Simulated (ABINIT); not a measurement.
# CsBH4 (F-43m): a self-consistent loop beyond G0W0, cycle by cycle, part 2 of 3

Wanted: G0W0 and self-consistent gaps of CsBH4 (F-43m), with the cost of the cycles.

ABINIT 10.8.3; LDA and many-body steps on it, plane waves. Known limits of the many-body steps: not at the basis limit; no spin-orbit coupling; coarse k mesh.

So far. Step 4 (G0W0): The gap on the mesh goes from 5.30 eV to 7.94 eV, a correction of +2.65 eV. Step 5 (QSGW, cycle 1): Against G0W0 in ABINIT (2×2×2 mesh, 48 bands, screening to 87.1 eV, Godby-Needs plasmon pole), the gap moves by +0.449 eV.

## (6) Screening, 2×2×2 mesh, 48 bands, screening to 87.1 eV

This step: RPA screening on LDA, plane waves, norm-conserving pseudopotentials.

Input file run.abi:

```
acell 3*1.0 Angstrom
rprim 
  0.000000000000 3.665985860000 3.665985860000
  3.665985860000 0.000000000000 3.665985860000
  3.665985860000 3.665985860000 0.000000000000
ntypat 3
znucl 55 5 1
natom 6
typat 1 2 3 3 3 3
xred 
  0.000000000000 0.000000000000 0.000000000000
  0.500000000000 0.500000000000 0.500000000000
  0.596621622500 0.596621622500 0.596621622500
  0.210135132500 0.596621622500 0.596621622500
  0.596621622500 0.596621622500 0.210135132500
  0.596621622500 0.210135132500 0.596621622500
pp_dirpath "pseudos"
pseudos "Cs.upf, B.upf, H.upf"
ecut 34
ngkpt 2 2 2
nshiftk 1
shiftk 0 0 0
kptopt 1
chksymbreak 0
istwfk *1
occopt 1
irdwfk 1
optdriver 3
nband 48
ecuteps 3.2
inclvkb 2
awtr 1
symchi 1
gwcalctyp 28
mbpt_sciss 3.115 eV
nqptdm 1
qptdm 
  0 0 0
indata_prefix "in"
outdata_prefix "out"
tmpdata_prefix "tmp"
```

Launch:

```sh
OMP_NUM_THREADS=1 mpirun -n 4 abinit run.abi > log
```

The program printed:

```text
.Version 10.8.3 of ABINIT. v10.8.2 released Aug 2026.

 Symmetries : space group F-4 3 m (#216); Bravais cF (face-center cubic)
[... echo of the input left out ...]
== DATASET  1 ==================================================================
-   mpi_nproc: 4, omp_nthreads: 1 (-1 if OMP is not activated)

--- !DatasetInfo
iteration_state: {dtset: 1, }
dimensions: {natom: 6, nkpt: 3, mband: 48, nsppol: 1, nspinor: 1, nspden: 1, mpw: 6346, }
cutoff_energies: {ecut:  34.0, pawecutdg:  -1.0, }
electrons: {nelect:   1.60000000E+01, charge:   0.00000000E+00, occopt:   1.00000000E+00, tsmear:   1.00000000E-02, }

 SCREENING: Calculation of the susceptibility and dielectric matrices

 Based on a program developped by R.W. Godby, V. Olevano, G. Onida, and L. Reining.
 Incorporated in ABINIT by V. Olevano, G.-M. Rignanese, and M. Torrent.
.Using double precision arithmetic ; gwpc =  8

[... cell and pseudopotentials left out ...]
--------------------------------------------------------------------------------

 ==== K-mesh for the wavefunctions ====
 Number of points in the irreducible wedge :     3
[... list of points left out ...]
 Together with 24 symmetry operations and time-reversal symmetry
 yields     8 points in the full Brillouin Zone.

 ==== Q-mesh for the screening function ====
 Number of points in the irreducible wedge :     3
[... list of points left out ...]
 Together with 24 symmetry operations and time-reversal symmetry
 yields     8 points in the full Brillouin Zone.

 setmesh: FFT mesh size selected  =    36x   36x   36
          total number of points  =        46656

 vcoul_init : cutoff-mode = AUXILIARY_FUNCTION
 q-points for optical limit:   1
     1)      0.000010    0.000020    0.000030

 Dielectric matrix will be calculated only for some
 selected q points provided by the user through the input variables
 nqptdm and qptdm

- screening: taking advantage of time-reversal symmetry
- Maximum band index for partially occupied states nbvw = 8
- Remaining bands to be divided among processors   nbcw = 40
- Number of bands treated by each node ~10

 rdqps: reading QP wavefunctions of the previous step
        looking for file in_QPS
 file not found, 1st iteration initialized with KS eigenelements

 screening : performing a first self-consistency
 update of the energies in W by a scissor operator
 applying a scissor operator of [eV] :   3.115

 Number of electrons calculated from density =   16.0000; Expected =   16.0000
 average of density, n =  0.024061
 r_s =    2.1488
 omega_plasma =   14.9629 [eV]

 calculating chi0 at frequencies [eV] :
  1    0.000000E+00    0.000000E+00
  2    0.000000E+00    1.496291E+01

--------------------------------------------------------------------------------
  q-point number  1        q = ( 0.000000, 0.000000, 0.000000) [r.l.u.]
--------------------------------------------------------------------------------
[... chi0 elements left out ...]
 For q-point:  0.000010 0.000020 0.000030
  dielectric constant =   2.0505
  dielectric constant without local fields =   2.3089

  Average fulfillment of the sum rule on Im[epsilon] for q-point    1 :     67.51  [%]
[... wings left out ...]
== END DATASET(S) ==============================================================
================================================================================

 -outvars: echo values of variables after computation  --------
           etotal      0.0000000000E+00
            nband          48
             nkpt           3
          spgroup         216
 [... the other variables as echoed above ...]

 Calculation completed.
```

Elapsed: 4.1 s, on 4 MPI ranks of Arm Neoverse V1, shared host; peak memory 0.68 GiB; 16 s of CPU time.

Numbers from this step:

```
ε∞ with local fields, on this mesh, along the program's q direction : 2.050
the same without local fields                                       : 2.309
plasma frequency                                                    : 14.96 eV
plane waves in the screening matrix                                 : 169
```

This screening uses the functional's bands under a rigid shift, the mean opening of the cycle before.

## (7) Screening, 2×2×2 mesh, 48 bands, screening to 87.1 eV

This step: RPA screening on LDA from quasiparticle energies and orbitals, plane waves, norm-conserving pseudopotentials.

Changes to run.abi since step 6:

```diff
@@ -33,7 +33,8 @@
 symchi 1
+irdqps 1
 gwcalctyp 28
-mbpt_sciss 3.115 eV
-nqptdm 1
+nqptdm 2
 qptdm 
-  0 0 0
+  0.5000000000 0.0000000000 0.0000000000
+  0.5000000000 0.5000000000 0.0000000000
 indata_prefix "in"
```

Input file mrgscr.stdin:

```
2
merged
q0_SCR
out_SCR
1
```

Launch:

```sh
OMP_NUM_THREADS=1 mpirun -n 4 abinit run.abi > log; mrgscr < mrgscr.stdin
```

The program printed:

```text
.Version 10.8.3 of ABINIT. v10.8.2 released Aug 2026.

 Symmetries : space group F-4 3 m (#216); Bravais cF (face-center cubic)
[... echo of the input left out ...]
== DATASET  1 ==================================================================
-   mpi_nproc: 4, omp_nthreads: 1 (-1 if OMP is not activated)

--- !DatasetInfo
iteration_state: {dtset: 1, }
dimensions: {natom: 6, nkpt: 3, mband: 48, nsppol: 1, nspinor: 1, nspden: 1, mpw: 6346, }
cutoff_energies: {ecut:  34.0, pawecutdg:  -1.0, }
[...]
q-point number  2        q = ( 0.500000, 0.500000, 0.000000) [r.l.u.]
--------------------------------------------------------------------------------
[... chi0 elements left out ...]
  Average fulfillment of the sum rule on Im[epsilon] for q-point    3 :     79.43  [%]

== END DATASET(S) ==============================================================
================================================================================

 -outvars: echo values of variables after computation  --------
           etotal      0.0000000000E+00
            nband          48
             nkpt           3
          spgroup         216
 [... the other variables as echoed above ...]

 Calculation completed.
```

Run time: 3.5 s. Hardware: 4 MPI ranks; peak memory 0.42 GiB.

This step gave:

| Quantity | Value |
| --- | --- |
| plasma frequency | 14.96 eV |
| plane waves in the screening matrix | 169 |

This screening reads the quasiparticle levels of the cycle before.

## (8) QSGW, cycle 2

The corrected levels of the last cycle go back in.

This step: QSGW on LDA, plane waves, norm-conserving pseudopotentials.

Changes to run.abi since step 7:

```diff
@@ -27,14 +27,21 @@
 irdwfk 1
-optdriver 3
+optdriver 4
 nband 48
-ecuteps 3.2
-inclvkb 2
-awtr 1
-symchi 1
-irdqps 1
 gwcalctyp 28
-nqptdm 2
-qptdm 
+ecutsigx 34
+symsigma 0
+nkptgw 3
+kptgw 
+  0.0000000000 0.0000000000 0.0000000000
   0.5000000000 0.0000000000 0.0000000000
   0.5000000000 0.5000000000 0.0000000000
+bdgw 
+  1 15
+  1 15
+  1 15
+ecuteps 3.2
+irdscr 1
+ppmodel 1
+irdqps 1
+rhoqpmix 0.3
 indata_prefix "in"
```

Launch:

```sh
OMP_NUM_THREADS=1 mpirun -n 4 abinit run.abi > log
```

The program printed:

```text
.Version 10.8.3 of ABINIT. v10.8.2 released Aug 2026.

 Symmetries : space group F-4 3 m (#216); Bravais cF (face-center cubic)
[... echo of the input left out ...]
== DATASET  1 ==================================================================
-   mpi_nproc: 4, omp_nthreads: 1 (-1 if OMP is not activated)

--- !DatasetInfo
iteration_state: {dtset: 1, }
dimensions: {natom: 6, nkpt: 3, mband: 48, nsppol: 1, nspinor: 1, nspden: 1, mpw: 6346, }
cutoff_energies: {ecut:  34.0, pawecutdg:  -1.0, }
[...]
Convergence of QP corrections
 >>>>> For spin  1 <<<<<
.  kptgw no:  1; Maximum DeltaE = (  -3.079   0.051) for band index:  1
.  kptgw no:  2; Maximum DeltaE = (  -3.088  -0.021) for band index:  1
.  kptgw no:  3; Maximum DeltaE = (  -2.873   0.046) for band index:  1

== END DATASET(S) ==============================================================
================================================================================

 -outvars: echo values of variables after computation  --------
           etotal      0.0000000000E+00
            nband          48
             nkpt           3
          spgroup         216
 [... the other variables as echoed above ...]

 Calculation completed.
```

Elapsed: 9.6 s, on 4 MPI ranks; peak memory 0.88 GiB.

Numbers from this step:

- quasiparticle gap on the points computed: 8.835 eV
- gap of the density functional on the mesh: 5.297 eV
- k of the valence top: 0.5, 0.5, 0
- k of the conduction bottom: 0.5, 0.5, 0
- least direct quasiparticle gap on the computed points: 8.835 eV

Against the cycle before, the gap moves by +0.443 eV.

## (9) Screening, 2×2×2 mesh, 48 bands, screening to 87.1 eV

This step: RPA screening on LDA, plane waves, norm-conserving pseudopotentials.

Changes to run.abi since step 8:

```diff
@@ -27,21 +27,13 @@
 irdwfk 1
-optdriver 4
+optdriver 3
 nband 48
+ecuteps 3.2
+inclvkb 2
+awtr 1
+symchi 1
 gwcalctyp 28
-ecutsigx 34
-symsigma 0
-nkptgw 3
-kptgw 
-  0.0000000000 0.0000000000 0.0000000000
-  0.5000000000 0.0000000000 0.0000000000
-  0.5000000000 0.5000000000 0.0000000000
-bdgw 
-  1 15
-  1 15
-  1 15
-ecuteps 3.2
-irdscr 1
-ppmodel 1
-irdqps 1
-rhoqpmix 0.3
+mbpt_sciss 3.567 eV
+nqptdm 1
+qptdm 
+  0 0 0
 indata_prefix "in"
```

The program printed:

```text
.Version 10.8.3 of ABINIT. v10.8.2 released Aug 2026.

 Symmetries : space group F-4 3 m (#216); Bravais cF (face-center cubic)
[... echo of the input left out ...]
== DATASET  1 ==================================================================
-   mpi_nproc: 4, omp_nthreads: 1 (-1 if OMP is not activated)

--- !DatasetInfo
iteration_state: {dtset: 1, }
dimensions: {natom: 6, nkpt: 3, mband: 48, nsppol: 1, nspinor: 1, nspden: 1, mpw: 6346, }
cutoff_energies: {ecut:  34.0, pawecutdg:  -1.0, }
[...]
[... chi0 elements left out ...]
 For q-point:  0.000010 0.000020 0.000030
  dielectric constant =   2.0187
  dielectric constant without local fields =   2.2646

  Average fulfillment of the sum rule on Im[epsilon] for q-point    1 :     68.94  [%]
[... wings left out ...]
== END DATASET(S) ==============================================================
================================================================================

 -outvars: echo values of variables after computation  --------
           etotal      0.0000000000E+00
            nband          48
             nkpt           3
          spgroup         216
 [... the other variables as echoed above ...]

 Calculation completed.
```

Run time: 4.1 s. Hardware: 4 MPI ranks; peak memory 0.68 GiB; 16 s of CPU time.

This step gave:

```yaml
eps_infinity_with_local_fields_on_this_mesh_along_the_program_s_q_direction: 2.019
the_same_without_local_fields: 2.265
plasma_frequency: 14.96 eV
plane_waves_in_the_screening_matrix: 169
```

This screening uses the functional's bands under a rigid shift, the mean opening of the cycle before.

## (10) Screening, 2×2×2 mesh, 48 bands, screening to 87.1 eV

This step: RPA screening on LDA from quasiparticle energies and orbitals, plane waves, norm-conserving pseudopotentials.

Changes to run.abi since step 9:

```diff
@@ -33,7 +33,8 @@
 symchi 1
+irdqps 1
 gwcalctyp 28
-mbpt_sciss 3.567 eV
-nqptdm 1
+nqptdm 2
 qptdm 
-  0 0 0
+  0.5000000000 0.0000000000 0.0000000000
+  0.5000000000 0.5000000000 0.0000000000
 indata_prefix "in"
```

mrgscr.stdin is that of step 7.

Launch:

```sh
OMP_NUM_THREADS=1 mpirun -n 4 abinit run.abi > log; mrgscr < mrgscr.stdin
```

The program printed:

```text
.Version 10.8.3 of ABINIT. v10.8.2 released Aug 2026.

 Symmetries : space group F-4 3 m (#216); Bravais cF (face-center cubic)
[... echo of the input left out ...]
== DATASET  1 ==================================================================
-   mpi_nproc: 4, omp_nthreads: 1 (-1 if OMP is not activated)

--- !DatasetInfo
iteration_state: {dtset: 1, }
dimensions: {natom: 6, nkpt: 3, mband: 48, nsppol: 1, nspinor: 1, nspden: 1, mpw: 6346, }
cutoff_energies: {ecut:  34.0, pawecutdg:  -1.0, }
[...]
q-point number  2        q = ( 0.500000, 0.500000, 0.000000) [r.l.u.]
--------------------------------------------------------------------------------
[... chi0 elements left out ...]
  Average fulfillment of the sum rule on Im[epsilon] for q-point    3 :     80.88  [%]

== END DATASET(S) ==============================================================
================================================================================

 -outvars: echo values of variables after computation  --------
           etotal      0.0000000000E+00
            nband          48
             nkpt           3
          spgroup         216
 [... the other variables as echoed above ...]

 Calculation completed.
```

It took 3.5 s on 4 MPI ranks; peak memory 0.42 GiB.

Numbers from this step:

* plasma frequency: 14.96 eV
* plane waves in the screening matrix: 169

This screening reads the quasiparticle levels of the cycle before.

## (11) QSGW, cycle 3

This step: QSGW on LDA, plane waves, norm-conserving pseudopotentials.

Changes to run.abi since step 10:

```diff
@@ -27,14 +27,21 @@
 irdwfk 1
-optdriver 3
+optdriver 4
 nband 48
-ecuteps 3.2
-inclvkb 2
-awtr 1
-symchi 1
-irdqps 1
 gwcalctyp 28
-nqptdm 2
-qptdm 
+ecutsigx 34
+symsigma 0
+nkptgw 3
+kptgw 
+  0.0000000000 0.0000000000 0.0000000000
   0.5000000000 0.0000000000 0.0000000000
   0.5000000000 0.5000000000 0.0000000000
+bdgw 
+  1 15
+  1 15
+  1 15
+ecuteps 3.2
+irdscr 1
+ppmodel 1
+irdqps 1
+rhoqpmix 0.3
 indata_prefix "in"
```

Launch:

```sh
OMP_NUM_THREADS=1 mpirun -n 4 abinit run.abi > log
```

The program printed:

```text
.Version 10.8.3 of ABINIT. v10.8.2 released Aug 2026.

 Symmetries : space group F-4 3 m (#216); Bravais cF (face-center cubic)
[... echo of the input left out ...]
== DATASET  1 ==================================================================
-   mpi_nproc: 4, omp_nthreads: 1 (-1 if OMP is not activated)

--- !DatasetInfo
iteration_state: {dtset: 1, }
dimensions: {natom: 6, nkpt: 3, mband: 48, nsppol: 1, nspinor: 1, nspden: 1, mpw: 6346, }
cutoff_energies: {ecut:  34.0, pawecutdg:  -1.0, }
[...]
Convergence of QP corrections
 >>>>> For spin  1 <<<<<
.  kptgw no:  1; Maximum DeltaE = (   0.965   0.043) for band index:  1
.  kptgw no:  2; Maximum DeltaE = (   0.846   0.019) for band index:  1
.  kptgw no:  3; Maximum DeltaE = (   0.811   0.100) for band index:  1

== END DATASET(S) ==============================================================
================================================================================

 -outvars: echo values of variables after computation  --------
           etotal      0.0000000000E+00
            nband          48
             nkpt           3
          spgroup         216
 [... the other variables as echoed above ...]

 Calculation completed.
```

Wall time 9.5 s (4 MPI ranks); peak memory 0.88 GiB; 38 s of CPU time.

Numbers from this step:

```yaml
quasiparticle_gap_on_the_points_computed: 8.929 eV
gap_of_the_density_functional_on_the_mesh: 5.297 eV
k_of_the_valence_top: 0.5, 0.5, 0
k_of_the_conduction_bottom: 0.5, 0.5, 0
least_direct_quasiparticle_gap_on_the_computed_points: 8.929 eV
```

Against the cycle before, the gap moves by +0.094 eV.

## (12) Screening, 2×2×2 mesh, 48 bands, screening to 87.1 eV

This step: RPA screening on LDA, plane waves, norm-conserving pseudopotentials.

Changes to run.abi since step 11:

```diff
@@ -27,21 +27,13 @@
 irdwfk 1
-optdriver 4
+optdriver 3
 nband 48
+ecuteps 3.2
+inclvkb 2
+awtr 1
+symchi 1
 gwcalctyp 28
-ecutsigx 34
-symsigma 0
-nkptgw 3
-kptgw 
-  0.0000000000 0.0000000000 0.0000000000
-  0.5000000000 0.0000000000 0.0000000000
-  0.5000000000 0.5000000000 0.0000000000
-bdgw 
-  1 15
-  1 15
-  1 15
-ecuteps 3.2
-irdscr 1
-ppmodel 1
-irdqps 1
-rhoqpmix 0.3
+mbpt_sciss 3.655 eV
+nqptdm 1
+qptdm 
+  0 0 0
 indata_prefix "in"
```

The program printed:

```text
.Version 10.8.3 of ABINIT. v10.8.2 released Aug 2026.

 Symmetries : space group F-4 3 m (#216); Bravais cF (face-center cubic)
[... echo of the input left out ...]
== DATASET  1 ==================================================================
-   mpi_nproc: 4, omp_nthreads: 1 (-1 if OMP is not activated)

--- !DatasetInfo
iteration_state: {dtset: 1, }
dimensions: {natom: 6, nkpt: 3, mband: 48, nsppol: 1, nspinor: 1, nspden: 1, mpw: 6346, }
cutoff_energies: {ecut:  34.0, pawecutdg:  -1.0, }
[...]
[... chi0 elements left out ...]
 For q-point:  0.000010 0.000020 0.000030
  dielectric constant =   2.0128
  dielectric constant without local fields =   2.2563

  Average fulfillment of the sum rule on Im[epsilon] for q-point    1 :     69.22  [%]
[... wings left out ...]
== END DATASET(S) ==============================================================
================================================================================

 -outvars: echo values of variables after computation  --------
           etotal      0.0000000000E+00
            nband          48
             nkpt           3
          spgroup         216
 [... the other variables as echoed above ...]

 Calculation completed.
```

The job ended after 4.1 s (4 MPI ranks; peak memory 0.68 GiB).

Numbers from this step:

* ε∞ with local fields, on this mesh, along the program's q direction: 2.013
* the same without local fields: 2.256
* plasma frequency: 14.96 eV
* plane waves in the screening matrix: 169

This screening uses the functional's bands under a rigid shift, the mean opening of the cycle before.

## (13) Screening, 2×2×2 mesh, 48 bands, screening to 87.1 eV

This step: RPA screening on LDA from quasiparticle energies and orbitals, plane waves, norm-conserving pseudopotentials.

Changes to run.abi since step 12:

```diff
@@ -33,7 +33,8 @@
 symchi 1
+irdqps 1
 gwcalctyp 28
-mbpt_sciss 3.655 eV
-nqptdm 1
+nqptdm 2
 qptdm 
-  0 0 0
+  0.5000000000 0.0000000000 0.0000000000
+  0.5000000000 0.5000000000 0.0000000000
 indata_prefix "in"
```

mrgscr.stdin is that of step 10.

Launch:

```sh
OMP_NUM_THREADS=1 mpirun -n 4 abinit run.abi > log; mrgscr < mrgscr.stdin
```

The program printed:

```text
.Version 10.8.3 of ABINIT. v10.8.2 released Aug 2026.

 Symmetries : space group F-4 3 m (#216); Bravais cF (face-center cubic)
[... echo of the input left out ...]
== DATASET  1 ==================================================================
-   mpi_nproc: 4, omp_nthreads: 1 (-1 if OMP is not activated)

--- !DatasetInfo
iteration_state: {dtset: 1, }
dimensions: {natom: 6, nkpt: 3, mband: 48, nsppol: 1, nspinor: 1, nspden: 1, mpw: 6346, }
cutoff_energies: {ecut:  34.0, pawecutdg:  -1.0, }
[...]
q-point number  2        q = ( 0.500000, 0.500000, 0.000000) [r.l.u.]
--------------------------------------------------------------------------------
[... chi0 elements left out ...]
  Average fulfillment of the sum rule on Im[epsilon] for q-point    3 :     81.00  [%]

== END DATASET(S) ==============================================================
================================================================================

 -outvars: echo values of variables after computation  --------
           etotal      0.0000000000E+00
            nband          48
             nkpt           3
          spgroup         216
 [... the other variables as echoed above ...]

 Calculation completed.
```

Run time: 3.5 s. Hardware: 4 MPI ranks; peak memory 0.42 GiB; 14 s of CPU time.

This step gave:

```
plasma frequency                    : 14.96 eV
plane waves in the screening matrix : 169
```

This screening reads the quasiparticle levels of the cycle before.

(Part 2 of 3 ends here.)

[Paths, hosts, dates, memory and timing lines, banners, echoed tables and standing remarks are left out of the program output.]

[Logs are printed without paths, hosts, clocks, repeated set-up lines and the standing remarks that a program may print on its own settings, such as how far it seeks lower states.]

[Runs of the session that timed out or met a known fault of the program may be left out.]

[Hosts, paths, dates, database ids (printed as entryN), source tags and the programs' standing remarks are cut or masked in the printed files.]

[G0W0 gaps are taken among the corrected bands and points alone; a level outside them can change the order at an edge.]

[Where the unnamed code stands beside ABINIT at settings called matched, ABINIT's density can come from a denser mesh and the files from another edition; pairs whose starting gaps differed by over 0.03 eV were left out, so agreement reads better than it is.]
